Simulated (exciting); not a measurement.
ZrS2, space group P-3m1, S K edge of atom 2, with nearest neighbours 3 Zr at 2.55 Å (site symmetry 3m); the tensor is averaged over the atoms equivalent by symmetry. Method: exciting, all-electron LAPW+lo, LDA, exchange and screened direct term (singlet BSE), 5×5×2 shifted k points, 30 conduction bands, |G+q| up to 3 bohr⁻¹, full RPA screening with nempty = 55, Lorentzian half width 0.45 eV.

```
Zr S
1.0
     3.63000    0.00000    0.00000
    -1.81500    3.14367    0.00000
     0.00000    0.00000    5.85000
Zr S
1 2
Cartesian
  0.0000 0.0000 0.0000
  1.8150 1.0479 4.3922
  0.0000 2.0958 1.4578
```

Energy from the Kohn–Sham onset, core level to the lowest empty state found on the meshes used; scaled to the maximum of the polarisation mean:

| E (eV) | curve 1 | curve 2 |
| --- | --- | --- |
| -4.5 | 0.03 | 0.02 |
| -4.0 | 0.03 | 0.03 |
| -3.5 | 0.04 | 0.03 |
| -3.0 | 0.05 | 0.04 |
| -2.5 | 0.07 | 0.05 |
| -2.0 | 0.10 | 0.07 |
| -1.5 | 0.17 | 0.10 |
| -1.0 | 0.37 | 0.17 |
| -0.5 | 0.93 | 0.36 |
| 0.0 | 0.92 | 0.69 |
| 0.5 | 0.73 | 0.83 |
| 1.0 | 0.70 | 0.84 |
| 1.5 | 0.74 | 0.75 |
| 2.0 | 0.60 | 0.60 |
| 2.5 | 0.50 | 0.65 |
| 3.0 | 0.67 | 1.13 |
| 3.5 | 0.66 | 0.86 |
| 4.0 | 0.63 | 0.55 |
| 4.5 | 0.59 | 0.37 |
| 5.0 | 0.45 | 0.34 |
| 5.5 | 0.43 | 0.45 |
| 6.0 | 0.46 | 0.65 |
| 6.5 | 0.53 | 0.72 |
| 7.0 | 0.54 | 0.65 |
| 7.5 | 0.64 | 0.73 |
| 8.0 | 0.72 | 0.78 |
| 8.5 | 0.78 | 0.75 |
| 9.0 | 0.71 | 0.68 |
| 9.5 | 0.57 | 0.62 |
| 10.0 | 0.52 | 0.60 |
| 10.5 | 0.56 | 0.59 |
| 11.0 | 0.48 | 0.45 |
| 11.5 | 0.41 | 0.35 |
| 12.0 | 0.35 | 0.32 |
| 12.5 | 0.28 | 0.31 |
| 13.0 | 0.24 | 0.32 |
| 13.5 | 0.29 | 0.34 |
| 14.0 | 0.36 | 0.36 |
| 14.5 | 0.35 | 0.36 |
| 15.0 | 0.29 | 0.35 |
| 15.5 | 0.31 | 0.35 |
| 16.0 | 0.40 | 0.33 |
| 16.5 | 0.44 | 0.30 |
| 17.0 | 0.46 | 0.30 |
| 17.5 | 0.40 | 0.30 |
| 18.0 | 0.36 | 0.31 |
| 18.5 | 0.37 | 0.37 |
| 19.0 | 0.35 | 0.38 |
| 19.5 | 0.34 | 0.39 |
| 20.0 | 0.35 | 0.39 |
| 20.5 | 0.31 | 0.33 |
| 21.0 | 0.28 | 0.34 |

Question: The curves are the diagonal elements of Im ε for ε ∥ c and ⊥ c. Which is which?

Curve 1: ε ∥ c, maxima -0.3 eV (1.06), 1.4 eV (0.75) and 8.5 eV (0.78); 5 lower ones aren't listed. Curve 2: ε ⊥ c, maxima 0.8 eV (0.85), 3.1 eV (1.16) and 7.9 eV (0.78); 3 lower ones aren't listed. A K edge probes the empty p states along ε, which follow the bonds' lengths and directions.

Wall times in the study that this comes from, which may hold more runs than are used here (exciting, LDA, LAPW, ZrS2, 3 atoms, k-mesh 5×5×2), all on 4 MPI ranks of Intel Xeon at 2.70GHz, shared host:

| run | empty bands | runs | wall time |
| --- | --- | --- | --- |
| SCF | – | 2 | 20 to 21 s each |
| core-level BSE | 30 | 1 | 11 min |

Each time is that of one step. Some steps read the files of earlier runs, which need not all be listed here.

[Banner, clock and machine lines of the logs are left out without a mark of their own.]

[Logs are printed without paths, hosts, clocks, repeated set-up lines and the standing remarks that a program may print on its own settings, such as how far it seeks lower states.]

[Hosts, paths, dates, database ids (printed as entryN), source tags and the programs' standing remarks are cut or masked in the printed files.]
